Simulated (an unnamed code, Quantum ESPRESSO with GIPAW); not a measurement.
# AlPO4 (Berlinite): from the crystal structure to its NMR spectrum

What would the 31P NMR spectrum of AlPO4 (Berlinite) look like, and which site gives which line?

Solid-state NMR of this phase has given these values. 31P isotropic shift -24 ppm, in “Formation of Geopolymers Using Sodium Silicate Solution and Aluminum Orthophosphate” (2020; PMC7560488). Shifts are on the scales named with the reference lines below. The 27Al shift is 45 ppm against aqueous Al3+, in “On the use of atomistic simulations to aid bulk metallic glasses structural elucidation with solid-state NMR” (2017; PMC5571217), quoting earlier work.

Program: Quantum ESPRESSO with GIPAW 8.0dev (patched build). Level of theory: DFT, PBEsol, plane-wave PAW (pslibrary 1.0.0 recipes), scalar-relativistic, GIPAW; a patched development version of the program. Results are calculated unless marked as measured.

## (1) The structure

The structure is trigonal, space group P3_221 (No. 154). The conventional cell has a = 4.944 Å, b = 4.944 Å, c = 10.950 Å, α = 90.00°, β = 90.00°, γ = 120.00°. P has 4 O at 1.53 to 1.54 Å nearest. Nearest to Al lie 4 O at 1.74 to 1.75 Å. Nearest to O lie 1 P at 1.53 Å and 1 Al at 1.75 Å. Nearest to O lie 1 P at 1.54 Å and 1 Al at 1.74 Å. Farther neighbours and most contacts between anions are not listed.

The cell is an entry of the Crystallography Open Database.

This structure had its atoms relaxed beforehand (DFT, PBEsol, plane-wave PAW, default files (PAW set soft_2), scalar-relativistic, the unnamed code), starting from the database entry, since shieldings follow bond lengths closely.

## (2) Ground state

GIPAW is a response on top of the ground state, so the wavefunctions come first. Their errors pass straight into the induced current, hence the tight threshold. No empty states are asked for: the response is solved without them. The mesh has a spacing of 0.37 Å⁻¹ at most. The PAW files were made with ld1.x from the pslibrary 1.0.0 recipes, with GIPAW reconstruction switched on.

File run_scf.py:

```python
from ase import Atoms
from ase.calculators.espresso import Espresso, EspressoProfile

atoms = Atoms(
    ['P', 'P', 'P', 'Al', 'Al', 'Al', 'O', 'O', 'O', 'O', 'O', 'O', 'O', 'O', 'O', 'O', 'O', 'O'],
    cell=[
        [4.94380000, 0.00000000, 0.00000000],
        [-2.47190000, 4.28145639, 0.00000000],
        [0.00000000, 0.00000000, 10.94980000],
    ],
    scaled_positions=[
        [0.53616909, 0.53616909, 0.00000000],
        [-0.00000000, 0.46383091, 0.33333333],
        [0.46383091, 0.00000000, 0.66666667],
        [0.53602909, 0.53602909, 0.50000000],
        [-0.00000000, 0.46397091, 0.83333333],
        [0.46397091, 0.00000000, 0.16666667],
        [0.14994472, 0.73756734, 0.71483002],
        [0.85005528, 0.58762262, 0.95183665],
        [0.58762262, 0.85005528, 0.04816335],
        [0.73756734, 0.14994472, 0.28516998],
        [0.26243266, 0.41237738, 0.38149669],
        [0.41237738, 0.26243266, 0.61850331],
        [0.11747799, 0.70323956, 0.22878815],
        [0.88252201, 0.58576157, 0.43787851],
        [0.58576157, 0.88252201, 0.56212149],
        [0.70323956, 0.11747799, 0.77121185],
        [0.29676044, 0.41423843, 0.89545482],
        [0.41423843, 0.29676044, 0.10454518],
    ],
    pbc=True,
)
atoms.calc = Espresso(
    profile=EspressoProfile(command='mpirun -np 8 pw.x -nk 8', pseudo_dir='./'),
    pseudopotentials={
        'P': 'P.pbesol-n-kjpaw_psl.1.0.0-gipaw.UPF',
        'Al': 'Al.pbesol-n-kjpaw_psl.1.0.0-gipaw.UPF',
        'O': 'O.pbesol-n-kjpaw_psl.1.0.0-gipaw.UPF',
    },
    input_data={
        'control': {'calculation': 'scf', 'prefix': 'x', 'outdir': './tmp/'},
        'system': {'ecutwfc': 55, 'ecutrho': 330, 'nbnd': 48},
        'electrons': {'conv_thr': 1.0e-10, 'mixing_beta': 0.7, 'electron_maxstep': 100},
    },
    kpts=(4, 4, 2),
    koffset=(0, 0, 0),
)
print('energy', atoms.get_potential_energy(), 'eV')
```

ASE writes espresso.pwi from it and starts pw.x, whose log goes to espresso.pwo.

Started as:

```
python run_scf.py
```

Output:

```text
Warning: card &CELL ignored
Warning: card &FCP ignored
Warning: card &RISM ignored

     using ibrav=0 with symmetry is DISCOURAGED, use correct ibrav instead

     bravais-lattice index     =            0
     lattice parameter (alat)  =       9.3424  a.u.
     unit-cell volume          =    1564.0665 (a.u.)^3
     number of atoms/cell      =           18
     number of atomic types    =            3
     number of electrons       =        96.00
     number of Kohn-Sham states=           48
     kinetic-energy cutoff     =      55.0000  Ry
     charge density cutoff     =     330.0000  Ry
     scf convergence threshold =      1.0E-10
     mixing beta               =       0.7000
     number of iterations used =            8  plain     mixing
     Exchange-correlation= SLA-PW-PSX-PSC
                           (   1   4  10   8   0   0   0)
[...]
P                 5.00    30.97376     P ( 1.00)
     Al                3.00    26.98154     Al( 1.00)
     O                 6.00    15.99900     O ( 1.00)

      6 Sym. Ops. (no inversion) found ( 4 have fractional translation)
[...]
number of k points=     8
[...]
Dense  grid:   158291 G-vectors     FFT dimensions: (  60,  60, 120)

     Smooth grid:    86005 G-vectors     FFT dimensions: (  45,  45, 108)

     Check: negative core charge=   -0.000003

     Initial potential from superposition of free atoms

     starting charge      95.9930, renormalised to      96.0000
     Starting wfcs are   72 randomized atomic wfcs

     Self-consistent Calculation

     iteration #  1     ecut=    55.00 Ry     beta= 0.70
     Davidson diagonalization with overlap
     ethr =  1.00E-02,  avg # of iterations =  2.0

     total energy              =    -770.11509859 Ry
     estimated scf accuracy    <       5.73385145 Ry

     iteration #  2     ecut=    55.00 Ry     beta= 0.70
     Davidson diagonalization with overlap
     ethr =  5.97E-03,  avg # of iterations =  7.0

     total energy              =    -773.79971457 Ry
     estimated scf accuracy    <       2.05678984 Ry

     iteration #  3     ecut=    55.00 Ry     beta= 0.70
     Davidson diagonalization with overlap
     ethr =  2.14E-03,  avg # of iterations =  3.4

     total energy              =    -773.86390172 Ry
     estimated scf accuracy    <       0.59975678 Ry

[...]
total energy              =    -774.30385705 Ry
[...]
iteration # 30     ecut=    55.00 Ry     beta= 0.70
     Davidson diagonalization with overlap
     ethr =  5.82E-13,  avg # of iterations =  7.5

     total energy              =    -774.30385705 Ry
     estimated scf accuracy    <          9.3E-10 Ry

     iteration # 31     ecut=    55.00 Ry     beta= 0.70
     Davidson diagonalization with overlap
     ethr =  5.82E-13,  avg # of iterations =  6.1

     End of self-consistent calculation
     [one-electron energies left out]

!    total energy              =    -774.30385705 Ry
     total all-electron energy =     -5305.286682 Ry
     estimated scf accuracy    <          4.0E-11 Ry

     The total energy is the sum of the following terms:
     one-electron contribution =    -218.40725652 Ry
     hartree contribution      =     162.24985043 Ry
     xc contribution           =    -111.35155395 Ry
     ewald contribution        =    -273.19833391 Ry
     one-center paw contrib.   =    -333.59656310 Ry

     convergence has been achieved in  31 iterations
[...]
JOB DONE.
```

It took 89 s on 8 MPI ranks of Arm Neoverse V2, shared host; peak memory 1.9 GiB.

It converged in 31 cycles to an estimated accuracy of 4e-11 Ry, on 8 irreducible k-points.

## (3) Shieldings

A uniform field breaks periodicity, so gipaw.x applies it as a wave of small q and takes the limit. It solves for the first-order states, builds the induced current and gets the field at each nucleus by Biot–Savart; the PAW spheres add what the smooth waves miss near the nuclei. pawproj makes the reconstruction use the PAW data sets' own projectors.

File nmr.in:

```
&inputgipaw
  job = 'nmr'
  prefix = 'x'
  tmp_dir = './tmp/'
  restart_mode = 'from_scratch'
  verbosity = 'low'
  q_gipaw = 0.01
  spline_ps = .true.
  conv_threshold = 1.0d-14
  use_nmr_macroscopic_shape = .false.
  pawproj(1) = .true.
  pawproj(2) = .true.
  pawproj(3) = .true.
/
```

Started as:

```
mpirun -np 8 gipaw.x -in nmr.in > nmr.out
```

Output:

```text
[banner, memory and clock lines left out]
[a note of our patched build left out]

     Parallelizing q-star over 1 images

     IMPORTANT: XC functional enforced from input :
     Exchange-correlation= PBESOL
                           (   1   4  10   8   0   0   0)
     Any further DFT definition will be discarded
     Please, verify this is what you really want

     Check: negative core charge=   -0.000003
[...]
WARNING: some symmetry operations do not permute x, y and z, so the susceptibility and the shape term are
     wrong: all shieldings move alike (in wurtzite BN nosym gave 13 and 6 ppm more at 3 and 6 points an axis).
     Run pw.x with nosym, and raise the mesh until the susceptibility stays

     alpha_pv=     40.4778 eV

     spline_ps is .false., expect some extrapolation errors

     q-space interpolation up to    66.00 Rydberg

     GIPAW job: nmr
     NMR macroscopic correction: no
[...]
Computing the magnetic susceptibility     isolve=0    ethr=  0.1000E-13
     Starting from scratch
     k-point #    1 of     8      pool #  1    cpu time:       1.1
[...]
End of magnetic susceptibility calculation

     f-sum rule (1st term):
           -90.8216         -0.0000          0.0000
             0.0000        -90.8216          0.0000
             0.0000          0.0000        -90.8253

     f-sum rule (2nd term):
            -2.1975          0.0000          0.0000
            -0.0000         -2.1975          0.0000
             0.0000         -0.0000         -2.1932

     f-sum rule (should be   -93.0134):
           -93.0191         -0.0000          0.0000
             0.0000        -93.0191          0.0000
             0.0000         -0.0000        -93.0185

[... susceptibilities left out ...]
     Contributions to the NMR chemical shifts: -------------------------------

     Macroscopic shape contribution in ppm:                    0.00
             0.0000          0.0000          0.0000
             0.0000          0.0000          0.0000
             0.0000          0.0000          0.0000

     Core contribution in ppm:

     Atom  1  P   pos: (  0.268085  0.464336  0.000000)  core sigma:         907.87
     Atom  2  P   pos: ( -0.231915  0.401689  0.738285)  core sigma:         907.87
     Atom  3  P   pos: (  0.463831  0.000000  1.476570)  core sigma:         907.87
     Atom  4  Al  pos: (  0.268015  0.464215  1.107427)  core sigma:         765.91
     Atom  5  Al  pos: ( -0.231985  0.401811  1.845712)  core sigma:         765.91
     Atom  6  Al  pos: (  0.463971  0.000000  0.369143)  core sigma:         765.91
     Atom  7  O   pos: ( -0.218839  0.638752  1.583245)  core sigma:         270.50
     Atom  8  O   pos: (  0.556244  0.508896  2.108180)  core sigma:         270.50
     Atom  9  O   pos: (  0.162595  0.736169  0.106675)  core sigma:         270.50
     Atom 10  O   pos: (  0.662595  0.129856  0.631610)  core sigma:         270.50
     Atom 11  O   pos: (  0.056244  0.357129  0.844960)  core sigma:         270.50
     Atom 12  O   pos: (  0.281161  0.227273  1.369895)  core sigma:         270.50
     Atom 13  O   pos: ( -0.234142  0.609023  0.506733)  core sigma:         270.50
     Atom 14  O   pos: (  0.589641  0.507284  0.969837)  core sigma:         270.50
     Atom 15  O   pos: (  0.144501  0.764286  1.245018)  core sigma:         270.50
     Atom 16  O   pos: (  0.644501  0.101739  1.708122)  core sigma:         270.50
     Atom 17  O   pos: (  0.089641  0.358741  1.983303)  core sigma:         270.50
     Atom 18  O   pos: (  0.265858  0.257002  0.231552)  core sigma:         270.50

     Bare contribution in ppm:

     Atom  1  P   pos: (  0.268085  0.464336  0.000000)  bare sigma:         -40.30
[...]
Atom  2  P   pos: ( -0.231915  0.401689  0.738285)  bare sigma:         -40.30
[...]
Atom  3  P   pos: (  0.463831  0.000000  1.476570)  bare sigma:         -40.30
[...]
Atom  4  Al  pos: (  0.268015  0.464215  1.107427)  bare sigma:         -17.77
[...]
Atom  5  Al  pos: ( -0.231985  0.401811  1.845712)  bare sigma:         -17.77
[...]
Atom  6  Al  pos: (  0.463971  0.000000  0.369143)  bare sigma:         -17.77
[...]
Atom  7  O   pos: ( -0.218839  0.638752  1.583245)  bare sigma:          51.17
[...]
Atom  8  O   pos: (  0.556244  0.508896  2.108180)  bare sigma:          51.17
[...]
Atom  9  O   pos: (  0.162595  0.736169  0.106675)  bare sigma:          51.17
[...]
Atom 10  O   pos: (  0.662595  0.129856  0.631610)  bare sigma:          51.17
[...]
Atom 11  O   pos: (  0.056244  0.357129  0.844960)  bare sigma:          51.17
[...]
Atom 12  O   pos: (  0.281161  0.227273  1.369895)  bare sigma:          51.17
[...]
Atom 13  O   pos: ( -0.234142  0.609023  0.506733)  bare sigma:          50.70
[...]
Atom 14  O   pos: (  0.589641  0.507284  0.969837)  bare sigma:          50.70
[...]
Atom 15  O   pos: (  0.144501  0.764286  1.245018)  bare sigma:          50.70
[...]
Atom  7  O   pos: ( -0.218839  0.638752  1.583245)  para_oo sigma:          -3.25
[...]
Atom  8  O   pos: (  0.556244  0.508896  2.108180)  para_oo sigma:          -3.25
[...]
Atom  9  O   pos: (  0.162595  0.736169  0.106675)  para_oo sigma:          -3.25
[...]
Atom 10  O   pos: (  0.662595  0.129856  0.631610)  para_oo sigma:          -3.25
[...]
Atom 11  O   pos: (  0.056244  0.357129  0.844960)  para_oo sigma:          -3.25
[...]
Atom 12  O   pos: (  0.281161  0.227273  1.369895)  para_oo sigma:          -3.25
[...]
Atom 13  O   pos: ( -0.234142  0.609023  0.506733)  para_oo sigma:          -3.21
[...]
Atom 14  O   pos: (  0.589641  0.507284  0.969837)  para_oo sigma:          -3.21
[...]
Atom 15  O   pos: (  0.144501  0.764286  1.245018)  para_oo sigma:          -3.21
[...]
Atom 16  O   pos: (  0.644501  0.101739  1.708122)  para_oo sigma:          -3.21
[...]
Atom 17  O   pos: (  0.089641  0.358741  1.983303)  para_oo sigma:          -3.21
[...]
Atom 18  O   pos: (  0.265858  0.257002  0.231552)  para_oo sigma:          -3.21
[...]
Paramagnetic US L_R Q_R contribution in ppm:

     Atom  1  P   pos: (  0.268085  0.464336  0.000000)  para_lq sigma:          24.10
[...]
Atom  2  P   pos: ( -0.231915  0.401689  0.738285)  para_lq sigma:          24.10
[...]
Atom  3  P   pos: (  0.463831  0.000000  1.476570)  para_lq sigma:          24.10
[...]
Atom  4  Al  pos: (  0.268015  0.464215  1.107427)  para_lq sigma:          -1.36
[...]
Atom  5  Al  pos: ( -0.231985  0.401811  1.845712)  para_lq sigma:          -1.36
[...]
Atom  6  Al  pos: (  0.463971  0.000000  0.369143)  para_lq sigma:          -1.36
[...]
Atom  7  O   pos: ( -0.218839  0.638752  1.583245)  para_lq sigma:        -203.70
[...]
Atom  8  O   pos: (  0.556244  0.508896  2.108180)  para_lq sigma:        -203.70
[...]
Atom  9  O   pos: (  0.162595  0.736169  0.106675)  para_lq sigma:        -203.70
[...]
Atom 10  O   pos: (  0.662595  0.129856  0.631610)  para_lq sigma:        -203.70
[...]
Atom 11  O   pos: (  0.056244  0.357129  0.844960)  para_lq sigma:        -203.70
[...]
Atom 12  O   pos: (  0.281161  0.227273  1.369895)  para_lq sigma:        -203.70
[...]
Atom 13  O   pos: ( -0.234142  0.609023  0.506733)  para_lq sigma:        -203.89
[...]
Atom 14  O   pos: (  0.589641  0.507284  0.969837)  para_lq sigma:        -203.89
[...]
Atom 15  O   pos: (  0.144501  0.764286  1.245018)  para_lq sigma:        -203.89
[...]
Atom 16  O   pos: (  0.644501  0.101739  1.708122)  para_lq sigma:        -203.89
[...]
Atom 17  O   pos: (  0.089641  0.358741  1.983303)  para_lq sigma:        -203.89
[...]
Atom 18  O   pos: (  0.265858  0.257002  0.231552)  para_lq sigma:        -203.89
[...]
Total NMR chemical shifts in ppm: ---------------------------------------
     (adopting the Simpson convention for anisotropy and asymmetry)-----------

     Atom  1  P   pos: (  0.268085  0.464336  0.000000)  Total sigma:         298.60
           299.5506          1.8514         13.1690
             1.8514        301.6884         -7.6031
           -14.1597          8.1751        294.5664

     P       1    anisotropy:      6.23    eta:    0.9816
[...]
Atom  2  P   pos: ( -0.231915  0.401689  0.738285)  Total sigma:         298.60
[... its tensor is left out ...]
     Atom  3  P   pos: (  0.463831  0.000000  1.476570)  Total sigma:         298.60
[... its tensor is left out ...]
     Atom  4  Al  pos: (  0.268015  0.464215  1.107427)  Total sigma:         507.33
           509.4162         -3.4038          4.7775
            -3.4038        505.4859         -2.7583
            -9.8455          5.6843        507.0924

     Al      4    anisotropy:      8.30    eta:    0.3775
[...]
Atom  5  Al  pos: ( -0.231985  0.401811  1.845712)  Total sigma:         507.33
[... its tensor is left out ...]
     Atom  6  Al  pos: (  0.463971  0.000000  0.369143)  Total sigma:         507.33
[... its tensor is left out ...]
     Atom  7  O   pos: ( -0.218839  0.638752  1.583245)  Total sigma:         179.70
           174.2259         34.4497        -18.7808
            36.7921        197.4364        -25.3786
           -17.7287        -25.8212        167.4405

     O       7    anisotropy:     86.58    eta:    0.0861
[...]
Atom  8  O   pos: (  0.556244  0.508896  2.108180)  Total sigma:         179.70
[... its tensor is left out ...]
     Atom  9  O   pos: (  0.162595  0.736169  0.106675)  Total sigma:         179.70
[... its tensor is left out ...]
     Atom 10  O   pos: (  0.662595  0.129856  0.631610)  Total sigma:         179.70
[... its tensor is left out ...]
     Atom 11  O   pos: (  0.056244  0.357129  0.844960)  Total sigma:         179.70
[... its tensor is left out ...]
     Atom 12  O   pos: (  0.281161  0.227273  1.369895)  Total sigma:         179.70
[... its tensor is left out ...]
     Atom 13  O   pos: ( -0.234142  0.609023  0.506733)  Total sigma:         178.15
           152.1219          7.9640         -5.6729
             8.4840        188.9331        -40.6686
            -4.0689        -41.7615        193.3905

     O      13    anisotropy:     82.99    eta:    0.0966
[...]
Atom 14  O   pos: (  0.589641  0.507284  0.969837)  Total sigma:         178.15
[... its tensor is left out ...]
     Atom 15  O   pos: (  0.144501  0.764286  1.245018)  Total sigma:         178.15
[... its tensor is left out ...]
     Atom 16  O   pos: (  0.644501  0.101739  1.708122)  Total sigma:         178.15
[... its tensor is left out ...]
     Atom 17  O   pos: (  0.089641  0.358741  1.983303)  Total sigma:         178.15
[... its tensor is left out ...]
     Atom 18  O   pos: (  0.265858  0.257002  0.231552)  Total sigma:         178.15
[... its tensor is left out ...]
```

Run time: 10 min. Hardware: 8 MPI ranks; peak memory 1 GiB; 82 min of CPU time.

The f-sum rule is met to 0.0057 of 93.0 (0.006 %). Converged shieldings require that this miss be small, but a small miss does not prove them. gipaw.x warns that with these symmetry operations the susceptibility and the shape term are unreliable; the other terms are not touched.

From the symmetric part of each tensor, with principal values σ11 ≤ σ22 ≤ σ33: σ_iso is their mean, the span is σ33 − σ11 and the skew 3(σ_iso − σ22)/span. (gipaw.x prints an anisotropy in another convention.)

```tsv
site	atom no.	atoms in cell	σ_iso (ppm)	span (ppm)	skew
P	1	3	298.6	8.3	0.01
Al	4	3	507.3	9.3	0.55
O(1)	7	6	179.7	89.1	0.89
O(2)	13	6	178.1	85.7	0.88
```

The macroscopic shape term is switched off. For a spherical sample the valence susceptibility of this run would add about 8 ppm to every site, a rough estimate, since the susceptibility converges slowly and lacks part of the PAW terms, above all in hexagonal and trigonal cells. Differences within the crystal don't depend on it, but shieldings of different compounds can't be compared to better than a few ppm without it.

In this run the largest span is that of O(1) (site symmetry 1), with principal values 148.4, 153.3 and 237.4 ppm.

How the isotropic values are made up (ppm). The core part is that of the free atom's core; bare is the current of the smooth valence states; the last two are what the PAW spheres add to the diamagnetic and the paramagnetic current:

```tsv
site	core	bare	reconstruction, dia	reconstruction, para
P	907.9	-40.3	-2.0	-567.0
Al	765.9	-17.8	2.4	-243.2
O(1)	270.5	51.2	18.3	-160.3
O(2)	270.5	50.7	18.3	-161.4
```

(Continued in part 2 of 2.)

[Banner, clock, file and message-heading lines were taken out of the pw.x and gipaw.x logs.]

[Logs are printed without paths, hosts, clocks, repeated set-up lines and the standing remarks that a program may print on its own settings, such as how far it seeks lower states.]

[Hosts, paths, dates, database ids (printed as entryN), source tags and the programs' standing remarks are cut or masked in the printed files.]

[Where no reference line passes its bar on scatter, no shift is given, so a measured shift of this compound may stand uncompared.]
